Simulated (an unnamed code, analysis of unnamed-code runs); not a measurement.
## Cu_Li (+1) in a 64-atom cell of LiCl (Fm-3m)

One charge state (+1) of a substitutional impurity in LiCl (Fm-3m), run in a cell of 64 host atoms with 1 Li taken out and 1 Cu put in.

Calculated with the unnamed code; plane-wave PAW DFT, LDA; relaxation and single points of a defect supercell at fixed charge in a uniform background.

Most raw output is cut from this account.

### Step 1. Starting point

The cell holds 64 atoms: 31 Li, 32 Cl and 1 Cu. Cell: a = 9.929 Å, b = 9.929 Å, c = 9.929 Å, α = 90.0°, β = 90.0°, γ = 90.0°. It derives from LiCl (space group Fm-3m). Nearest the centre at fractional (0.500, 0.500, 0.500): Cu57 at 0.00 Å, Cl61 at 2.48 Å, Cl31 at 2.48 Å, Cl53 at 2.48 Å, Cl46 at 2.48 Å, Cl62 at 2.48 Å, Cl63 at 2.48 Å, Li12 at 3.51 Å. The cell carries charge +1.

Known beforehand: the electronic dielectric constant, 3.15, and the static one, 9.36, computed on the host (DFPT, PBEsol, on the LDA cell), and a cell off the functional's own equilibrium shifts the ionic part.

The cell's shortest repeat is 9.9 Å.

The run is spin-polarised, with the moment locked to 1 μB.

### Step 2. Relaxing the atoms, LDA

Each atom starts 0.05 Å or so off its site in a random direction: a symmetric start keeps its symmetry, and would miss off-centre moves and Jahn–Teller distortions. Forces are taken at the zone centre alone. The cell holds 1 electron fewer than the neutral one, with a uniform background that keeps it neutral on the whole. The electron count is odd, so at least one spin is unpaired; this run locks the moment at 1 μB.

Input file qp1_M1.relax_smeared/input.yaml:

```yaml
crystal:
  lattice:
    - [9.92897872, 0.0, 0.0]
    - [0.0, 9.92897872, 0.0]
    - [0.0, 0.0, 9.92897872]
  atoms:
    - { symbol: Li, position: [0.0, 0.0, 0.0] }
    - { symbol: Li, position: [0.0, 0.25, 0.25] }
    - { symbol: Li, position: [0.25, 0.0, 0.25] }
    - { symbol: Li, position: [0.25, 0.25, 0.0] }
    - { symbol: Cl, position: [0.0, 0.0, 0.25] }
    - { symbol: Cl, position: [0.0, 0.25, 0.0] }
    - { symbol: Cl, position: [0.25, 0.0, 0.0] }
    - { symbol: Cl, position: [0.25, 0.25, 0.25] }
    - { symbol: Li, position: [0.0, 0.0, 0.5] }
    - { symbol: Li, position: [0.0, 0.25, 0.75] }
    - { symbol: Li, position: [0.25, 0.0, 0.75] }
    - { symbol: Li, position: [0.25, 0.25, 0.5] }
    - { symbol: Cl, position: [0.0, 0.0, 0.75] }
    - { symbol: Cl, position: [0.0, 0.25, 0.5] }
    - { symbol: Cl, position: [0.25, 0.0, 0.5] }
    - { symbol: Cl, position: [0.25, 0.25, 0.75] }
    - { symbol: Li, position: [0.0, 0.5, 0.0] }
    - { symbol: Li, position: [0.0, 0.75, 0.25] }
    - { symbol: Li, position: [0.25, 0.5, 0.25] }
    - { symbol: Li, position: [0.25, 0.75, 0.0] }
    - { symbol: Cl, position: [0.0, 0.5, 0.25] }
    - { symbol: Cl, position: [0.0, 0.75, 0.0] }
    - { symbol: Cl, position: [0.25, 0.5, 0.0] }
    - { symbol: Cl, position: [0.25, 0.75, 0.25] }
    - { symbol: Li, position: [0.0, 0.5, 0.5] }
    - { symbol: Li, position: [0.0, 0.75, 0.75] }
    - { symbol: Li, position: [0.25, 0.5, 0.75] }
    - { symbol: Li, position: [0.25, 0.75, 0.5] }
    - { symbol: Cl, position: [0.0, 0.5, 0.75] }
    - { symbol: Cl, position: [0.0, 0.75, 0.5] }
    - { symbol: Cl, position: [0.25, 0.5, 0.5] }
    - { symbol: Cl, position: [0.25, 0.75, 0.75] }
    - { symbol: Li, position: [0.5, 0.0, 0.0] }
    - { symbol: Li, position: [0.5, 0.25, 0.25] }
    - { symbol: Li, position: [0.75, 0.0, 0.25] }
    - { symbol: Li, position: [0.75, 0.25, 0.0] }
    - { symbol: Cl, position: [0.5, 0.0, 0.25] }
    - { symbol: Cl, position: [0.5, 0.25, 0.0] }
    - { symbol: Cl, position: [0.75, 0.0, 0.0] }
    - { symbol: Cl, position: [0.75, 0.25, 0.25] }
    - { symbol: Li, position: [0.5, 0.0, 0.5] }
    - { symbol: Li, position: [0.5, 0.25, 0.75] }
    - { symbol: Li, position: [0.75, 0.0, 0.75] }
    - { symbol: Li, position: [0.75, 0.25, 0.5] }
    - { symbol: Cl, position: [0.5, 0.0, 0.75] }
    - { symbol: Cl, position: [0.5, 0.25, 0.5] }
    - { symbol: Cl, position: [0.75, 0.0, 0.5] }
    - { symbol: Cl, position: [0.75, 0.25, 0.75] }
    - { symbol: Li, position: [0.5, 0.5, 0.0] }
    - { symbol: Li, position: [0.5, 0.75, 0.25] }
    - { symbol: Li, position: [0.75, 0.5, 0.25] }
    - { symbol: Li, position: [0.75, 0.75, 0.0] }
    - { symbol: Cl, position: [0.5, 0.5, 0.25] }
    - { symbol: Cl, position: [0.5, 0.75, 0.0] }
    - { symbol: Cl, position: [0.75, 0.5, 0.0] }
    - { symbol: Cl, position: [0.75, 0.75, 0.25] }
    - { symbol: Cu, position: [0.5, 0.5, 0.5], spin: 1.0 }
    - { symbol: Li, position: [0.5, 0.75, 0.75] }
    - { symbol: Li, position: [0.75, 0.5, 0.75] }
    - { symbol: Li, position: [0.75, 0.75, 0.5] }
    - { symbol: Cl, position: [0.5, 0.5, 0.75] }
    - { symbol: Cl, position: [0.5, 0.75, 0.5] }
    - { symbol: Cl, position: [0.75, 0.5, 0.5] }
    - { symbol: Cl, position: [0.75, 0.75, 0.75] }
  host:
    repeats: [2, 2, 2]
    atoms:
      - { symbol: Li, position: [0.0, 0.0, 0.0] }
      - { symbol: Li, position: [0.0, 0.5, 0.5] }
      # ... 6 more atoms of the perfect host
total_charge: 1
basis:
  ecutwfc: 420
  xc_grid: 2
hamiltonian:
  xc: lda
kpoints:
  mp_grid: { grid: [1, 1, 1] }
magnetization:
  spin_polarized: true
  initial_magnetization: 1
  spin_locking: { lock_magnetization: hard }
scf:
  occupations: { method: fermi_dirac, width: 0.01 }
  max_iter: 100
output:
  forces: true
  charged_corrections:
    epsilon: 3.15
    static_epsilon: 9.36
    defect_position: [0.5, 0.5, 0.5]
relax:
  f_tol: 0.01
  max_steps: 80
  random_displacement: { amplitude: 0.05, seed: 650 }
checkpoint:
  write: "../qp1_M1.relax_smeared.run"
  compress: false
  write_wavefunctions: true
  write_every: 100000
```

Launch:

```bash
dft run input.yaml --threads 4 --pin off --max-ram 7536MiB --backend cpu --events-out ev --progress --plain --runs-dir out
```

The job ended after 2.7 min (4 threads of Arm Neoverse V1, shared host; peak memory 1.5 GiB; 10 min of CPU time).

The steps of the relaxation:

```tsv
step	energy less that of the first step (eV)	largest force component (eV/Å)
1	0.0000	0.8174
2	-0.4755	0.3309
3	-0.6016	0.0424
4	-0.6025	0.0233
5	-0.6046	0.0340
6	-0.6070	0.0575
7	-0.6160	0.0810
8	-0.5044	0.4671
9	-0.5456	0.5453
10	-0.6287	0.0505
11	-0.6284	0.0394
12	-0.6320	0.0184
13	-0.6322	0.0115
14	-0.6323	0.0084
```

Relaxation steps 8, 9, 11 were tried and not accepted.

The atoms that moved most (Å, from the sites as typed, ahead of the random displacement, the mean shift of all atoms taken out):

```tsv
atom	dx	dy	dz	length
Cl62	0.000	-0.180	0.000	0.180
Cl61	0.000	0.000	-0.180	0.180
Cl53	0.000	0.000	0.180	0.180
Cl46	0.000	0.180	0.000	0.180
Cl31	-0.079	0.000	0.000	0.079
Cl63	0.079	0.000	0.000	0.079
Li58	0.000	0.055	0.055	0.078
Li50	0.000	0.055	-0.055	0.077
```

The largest force component ends at 0.0084 eV/Å, within the tolerance of 0.01 eV/Å. The energy fell by 0.63 eV, counted from the randomly displaced start.

Neighbours of Cu57 at the end:

```tsv
atom	distance (Å)
Cl61	2.302
Cl62	2.302
Cl53	2.302
Cl46	2.303
Cl31	2.561
Cl63	2.561
Li12	3.569
Li28	3.569
Li19	3.569
Li27	3.569
Li44	3.569
Li60	3.569
Li51	3.569
Li59	3.569
Li34	3.587
Li42	3.587
```

### Step 3. Single point on the relaxed structure

This run also reports how far each state near the gap is spread, and the spin density at the nuclei.

Input file qp1_M1.point/input.yaml:

```yaml
crystal:
  checkpoint: "../qp1_M1.relax_smeared.run"
  host: checkpoint
total_charge: 1
basis:
  ecutwfc: 420
  xc_grid: 2
hamiltonian:
  xc: lda
kpoints:
  mp_grid: { grid: [1, 1, 1] }
magnetization:
  spin_polarized: true
  initial_magnetization: 1
  spin_locking: { lock_magnetization: hard }
scf:
  occupations: { method: fermi_dirac, width: 0.01 }
  max_iter: 100
output:
  forces: true
  eigenvalues: true
  charged_corrections:
    epsilon: 3.15
    static_epsilon: 9.36
    defect_position: [0.5, 0.5, 0.5]
  eigenstates: { localisation: true }
  populations: true
  efg: {}
  band_densities: [{ bands: [v1, v1] }, { bands: [c1, c1] }]
  write_density: true
  write_potential: true
  volumetric_format: npy
checkpoint:
  write: "../qp1_M1.point.run"
  compress: false
  write_wavefunctions: false
  write_every: 100000
```

Elapsed: 29 s, on 4 threads; peak memory 1.5 GiB.

From eigenstates.tsv, first k-point; energies on the run's zero. The participation number counts the atoms that a state is spread over, of 64; bands count from 0.

```tsv
spin	band	energy (eV)	occupation	participation	largest share on	share
down	161	2.428	1.00	15.9	Cu57	0.17
down	162	2.428	1.00	15.9	Cu57	0.17
down	163	2.573	1.00	36.3	Cl37	0.04
down	164	2.582	1.00	35.0	Cl13	0.04
down	165	2.582	1.00	35.0	Cl6	0.04
down	166	3.361	1.00	3.4	Cu57	0.50
down	167	3.538	0.00	3.6	Cu57	0.48
down	168	8.571	0.00	10.2	Cu57	0.27
down	169	9.031	0.00	51.9	Li49	0.04
down	170	9.031	0.00	51.9	Li41	0.04
down	171	9.049	0.00	53.4	Cu57	0.03
up	162	2.385	1.00	20.4	Cl24	0.07
up	163	2.567	1.00	36.0	Cl37	0.04
up	164	2.575	1.00	34.6	Cl6	0.04
up	165	2.575	1.00	34.6	Cl13	0.04
up	166	2.929	1.00	5.2	Cu57	0.36
up	167	3.150	1.00	4.0	Cu57	0.43
up	168	8.512	0.00	9.4	Cu57	0.29
up	169	9.021	0.00	51.6	Li49	0.04
up	170	9.021	0.00	51.6	Li41	0.04
up	171	9.042	0.00	53.3	Cu57	0.04
up	172	9.102	0.00	54.7	Cl8	0.02
```

Under LDA at the zone centre alone, the highest filled state is spin down, spread over 3 of 64 atoms, and the lowest empty one, 0.18 eV above it, is spin down, spread over 4 of 64 atoms.

Valence electrons by atom (Löwdin), nearest atoms first, with the excess over far atoms of the same element, which can also hold differences between inequivalent host sites (the log counts sites from 0):

```tsv
atom	distance from the centre (Å)	electrons	excess
Cu57	0.01	18.090	-
Cl62	2.30	7.459	-0.125
Cl53	2.30	7.459	-0.126
Cl61	2.31	7.459	-0.125
Cl46	2.31	7.459	-0.126
Cl63	2.56	7.577	-0.008
Cl31	2.56	7.577	-0.008
Li60	3.56	2.342	0.004
```

The largest moments in the atoms' spheres: Cu57 0.50, Cl46 0.09, Cl53 0.09, Cl61 0.09, Cl62 0.09, Cl54 0.01 μB.

Contact couplings A = (2/3) μ0 ge μB gN μN ρs / (2S h), for each element's most abundant magnetic isotope:

```tsv
atom	isotope	distance from the centre (Å)	contact spin density (e/Å³)	A (MHz)
Cu57	63Cu	0.01	-0.909	-159.8
Cl62	35Cl	2.30	0.354	23.0
Cl61	35Cl	2.31	0.353	22.9
Cl53	35Cl	2.30	0.353	22.9
Cl46	35Cl	2.31	0.351	22.8
Li49	7Li	4.96	0.00831	2.1
Li41	7Li	4.95	0.00829	2.1
Cl31	35Cl	2.56	-0.0231	-1.5
Cl63	35Cl	2.56	-0.0231	-1.5
Cl37	35Cl	5.53	0.0111	0.7
```

Spin density in the ac plane at fractional y = 0.500, through the centre, with atoms of Li and Cl and Cu within 0.45 Å of it.

Ten even steps from '0' (0.0 e/Å³) to '9' (1.6 e/Å³), each cell a mean:
```
0000000000000000000000000000
0000000000000000000000000000
0000000000000000000000000000
0000000000000000000000000000
0000000000000000000000000000
0000000000000000000000000000
0000000000000000000000000000
0000000000000000000000000000
0000000000000000000000000000
0000000000000000000000000000
0000000000000130000000000000
0000000000000491000000000000
0000000000000361000000000000
0000000000000010000000000000
0000000000000000000000000000
0000000000000000000000000000
0000000000000000000000000000
0000000000000000000000000000
0000000000000000000000000000
0000000000000000000000000000
0000000000000000000000000000
0000000000000000000000000000
0000000000000000000000000000
0000000000000000000000000000
```
Columns run along a (9.9 Å), rows up along c (9.9 Å). Atoms in or near the plane, at fractional coordinates: Li at (0.00, 0.00), Li at (0.24, 0.25), Cl at (0.00, 0.25), Cl at (0.25, 0.00), Li at (0.00, 0.50), Li at (0.24, 0.75), Cl at (0.00, 0.75), Cl at (0.24, 0.50), Li at (0.50, 0.00), Li at (0.76, 0.25), Cl at (0.50, 0.27), Cl at (0.74, 0.00), Cu at (0.50, 0.50), Li at (0.76, 0.75) and more.

Valence density in the ac plane at fractional y = 0.500, through the centre, with atoms of Li and Cl and Cu within 0.45 Å of it. It is the smooth field of the valence electrons, not physical close to the nuclei.

Values in e/Å³, 13 rows by 16 columns, each cell a mean:
```
 2  0  0  1  1  1  0  1  2  0  0  1  1  1  0  1
 0  0  0  0  0  0  0  0  0  0  0  0  0  0  0  0
 1  1  0  1  1  0  0  1  1  1  0  1  2  0  0  1
 1  1  0  2  2  0  1  1  1  1  0  1  3  0  0  1
 0  0  0  0  0  0  0  1  1  0  0  0  0  0  0  0
 1  0  0  1  1  0  0  3  5  0  0  1  1  1  0  0
 4  0  1  1  1  1  0 15 28  1  0  1  1  1  0  2
 0  0  0  1  1  0  0  1  1  0  0  1  1  0  0  0
 1  0  0  0  0  0  0  1  1  1  0  0  0  0  0  1
 1  1  0  3  3  0  1  1  1  1  0  2  4  0  1  1
 1  1  0  0  1  0  0  1  1  0  0  0  1  0  0  1
 0  0  0  0  1  0  0  0  0  0  0  0  1  0  0  0
 3  0  0  1  1  1  0  2  3  0  1  1  1  1  0  2
```
Columns run along a (9.9 Å), rows up along c (9.9 Å). Atoms in or near the plane, at fractional coordinates: Li at (0.00, 0.00), Li at (0.24, 0.25), Cl at (0.00, 0.25), Cl at (0.25, 0.00), Li at (0.00, 0.50), Li at (0.24, 0.75), Cl at (0.00, 0.75), Cl at (0.24, 0.50), Li at (0.50, 0.00), Li at (0.76, 0.25), Cl at (0.50, 0.27), Cl at (0.74, 0.00), Cu at (0.50, 0.50), Li at (0.76, 0.75) and more.

Electrostatic potential energy in the ac plane at fractional y = 0.500, through the centre, with atoms of Li and Cl and Cu within 0.45 Å of it. With pseudopotentials it is smooth inside the atoms' cores, unlike the true potential.

Values in eV, 13 rows by 16 columns, each cell a mean:
```
-12   4   4 -22 -33  -5   5  -7 -12   3   2 -27 -30  -1   6  -7
  4   7   8   5   4   7   8   6   5   7   8   5   4   7   8   5
-34  -4   5 -10 -11   4   5 -16 -23   1   6  -6 -14   2   3 -27
-40  -6   4 -15 -17   3   0 -39 -46 -10   5 -10 -20   0   2 -33
  1   7   7   5   4   7   6  -6 -10   4   8   5   4   7   8   3
 -5   5   4 -17 -19   3   4 -19 -25  -1   6 -12 -22  -1   6  -2
-24   1  -4 -42 -44  -5  -1 -41 -48 -12   2 -34 -47 -15   4 -16
  1   6   6  -6  -6   6   6  -7 -12   3   7  -2  -9   4   7   3
 -8   5   7   2   1   7   5 -16 -22   1   7   3   0   6   7  -4
-46  -9   3 -19 -21   2   0 -39 -46 -10   5 -13 -25  -1   0 -39
-21   1   6  -3  -4   6   6  -5 -10   4   7   0  -5   4   5 -15
  4   7   8   2   0   6   7   5   4   7   7   1   0   7   8   5
-20   2   3 -31 -43 -11   4 -14 -20   2  -1 -37 -40  -4   5 -13
```
Columns run along a (9.9 Å; values clipped at the 3rd and 97th percentile), rows up along c (9.9 Å). Atoms in or near the plane, at fractional coordinates: Li at (0.00, 0.00), Li at (0.24, 0.25), Cl at (0.00, 0.25), Cl at (0.25, 0.00), Li at (0.00, 0.50), Li at (0.24, 0.75), Cl at (0.00, 0.75), Cl at (0.24, 0.50), Li at (0.50, 0.00), Li at (0.76, 0.25), Cl at (0.50, 0.27), Cl at (0.74, 0.00), Cu at (0.50, 0.50), Li at (0.76, 0.75) and more.

### Step 4. One more run at this charge

The first relaxation is repeated from another random start, with a change in its input.

Input file qp1_M1.try0/input.yaml:

```yaml
crystal:
  lattice:
    - [9.92897872, 0.0, 0.0]
    - [0.0, 9.92897872, 0.0]
    - [0.0, 0.0, 9.92897872]
  atoms:
    - { symbol: Li, position: [0.0, 0.0, 0.0] }
    - { symbol: Li, position: [0.0, 0.25, 0.25] }
[... 9 atom lines left out ...]
    - { symbol: Li, position: [0.25, 0.25, 0.5] }
[... 6 atom lines left out ...]
    - { symbol: Li, position: [0.25, 0.5, 0.25] }
[... 7 atom lines left out ...]
    - { symbol: Li, position: [0.25, 0.5, 0.75] }
[... 3 atom lines left out ...]
    - { symbol: Cl, position: [0.25, 0.5, 0.5] }
[... 2 atom lines left out ...]
    - { symbol: Li, position: [0.5, 0.25, 0.25] }
[... 7 atom lines left out ...]
    - { symbol: Li, position: [0.5, 0.25, 0.75] }
[... 3 atom lines left out ...]
    - { symbol: Cl, position: [0.5, 0.25, 0.5] }
[... 6 atom lines left out ...]
    - { symbol: Cl, position: [0.5, 0.5, 0.25] }
[... 3 atom lines left out ...]
    - { symbol: Cu, position: [0.5, 0.5, 0.5], spin: 1.0 }
[... 3 atom lines left out ...]
    - { symbol: Cl, position: [0.5, 0.5, 0.75] }
    - { symbol: Cl, position: [0.5, 0.75, 0.5] }
    - { symbol: Cl, position: [0.75, 0.5, 0.5] }
    - { symbol: Cl, position: [0.75, 0.75, 0.75] }
  host:
    repeats: [2, 2, 2]
    atoms:
      - { symbol: Li, position: [0.0, 0.0, 0.0] }
      - { symbol: Li, position: [0.0, 0.5, 0.5] }
      # ... 6 more atoms of the perfect host
total_charge: 1
basis:
  ecutwfc: 420
  xc_grid: 2
hamiltonian:
  xc: lda
kpoints:
  mp_grid: { grid: [1, 1, 1] }
magnetization:
  spin_polarized: true
  initial_magnetization: 1
  spin_locking: { lock_magnetization: hard }
scf:
  occupations: { method: fermi_dirac, width: 0.01 }
  max_iter: 100
output:
  forces: true
  charged_corrections:
    epsilon: 3.15
    static_epsilon: 9.36
    defect_position: [0.5, 0.5, 0.5]
relax:
  f_tol: 0.01
  max_steps: 40
  random_displacement: { amplitude: 0.1, seed: 750 }
```

Elapsed: 83 s, on 4 threads; peak memory 1.5 GiB.

The change under test: another random start. Keys that steer the run, such as step limits, occupations and the start, can differ too, as the input shows.

Step by step:

```tsv
step	energy less that of the first step (eV)	largest force component (eV/Å)
1	0.0000	1.0006
2	-0.9690	0.3275
3	-1.2825	0.3757
4	-1.2993	0.1198
5	-1.3241	0.1086
6	-1.3282	0.0236
7	-1.3286	0.0079
```

The atoms that moved most (Å, from the sites as typed, ahead of the random displacement, the mean shift of all atoms taken out):

```tsv
atom	dx	dy	dz	length
Cl31	0.180	0.000	0.000	0.180
Cl63	-0.180	0.000	0.000	0.180
Cl46	0.000	0.180	0.000	0.180
Cl62	0.000	-0.180	0.000	0.180
Cl53	0.000	0.000	-0.081	0.081
Cl61	0.000	0.000	0.081	0.081
Li60	0.055	0.055	0.000	0.077
Li44	0.055	-0.055	0.000	0.077
```

With the change (another random start) the relaxation ends 0.000 eV above the first, level with it.

From the caveats of place-levels on the LDA run of this state at the zone centre alone, each cut to its opening words:

- charge +1 (1 μB): its only k-point is the zone centre, where a defect's energies can be off by tenths of an eV or more
- charge +1 (1 μB): flagged: stability check not made

The relaxation ends 21 meV an atom lower than the displaced start, with a largest force component of 0.0079 eV/Å.

### Step 5. Results

* charge: +1
* total moment: 1.00 μB, locked in the input
* energy gained in the first finished relaxation of this state as set up: 0.63 eV, from the randomly displaced start
* largest displacement from the ideal sites: 0.18 Å
* neighbours of Cu57: Cl 2.30, Cl 2.30, Cl 2.30, Cl 2.30, Cl 2.56, Cl 2.56 Å
* move of Cu57 off its site: 0.00 Å
* highest filled state at the first k-point: spin down, spread over 3 of 64 atoms
* lowest empty state at the first k-point: 0.18 eV above it, spin down, spread over 4 of 64 atoms
* largest moment in an atom's sphere: 0.50 μB on Cu57
* largest contact hyperfine coupling: -160 MHz (63Cu, Cu57)

What this shows: At charge +1 the cell relaxes by 0.63 eV from its start (a figure that depends in part on that start) in its first finished relaxation; after the last one (LDA) atoms stand up to 0.18 Å from the ideal sites; at the first k-point the highest filled state is spread over 3 of 64 atoms and the lowest empty one lies 0.18 eV above it. place-levels (LDA) holds charge +1 at 1 μB. The energy fell by 0.632 eV from the randomly displaced start; against the sites as typed, Cl62 ends farthest off, by 0.18 Å, once the mean shift is taken out. Against a neutral run at the same places, place-levels reads the difference in charge as narrow (1.43 Å where it is widest against the cell, wide from 1.72 Å); the carrier so read can be that of either run. With the change (another random start) the relaxation ends 0.000 eV above the first, level with it. What this leaves open: sampling at the zone centre alone can move energies of charged and open-shell states by tenths of an eV or more in cells of this size; LDA makes the gap too small and tends to spread out bound carriers.

[Logs are printed without paths, hosts, clocks, repeated set-up lines and the standing remarks that a program may print on its own settings, such as how far it seeks lower states.]

[Hosts, paths, dates, database ids (printed as entryN), source tags and the programs' standing remarks are cut or masked in the printed files.]

[A defect's name tells the site on which it was built; relaxed atoms can leave that site.]

[For some hosts the program warned that the k-mesh of the response run may be too coarse for force constants and the static dielectric constant; such warnings are not shown here.]
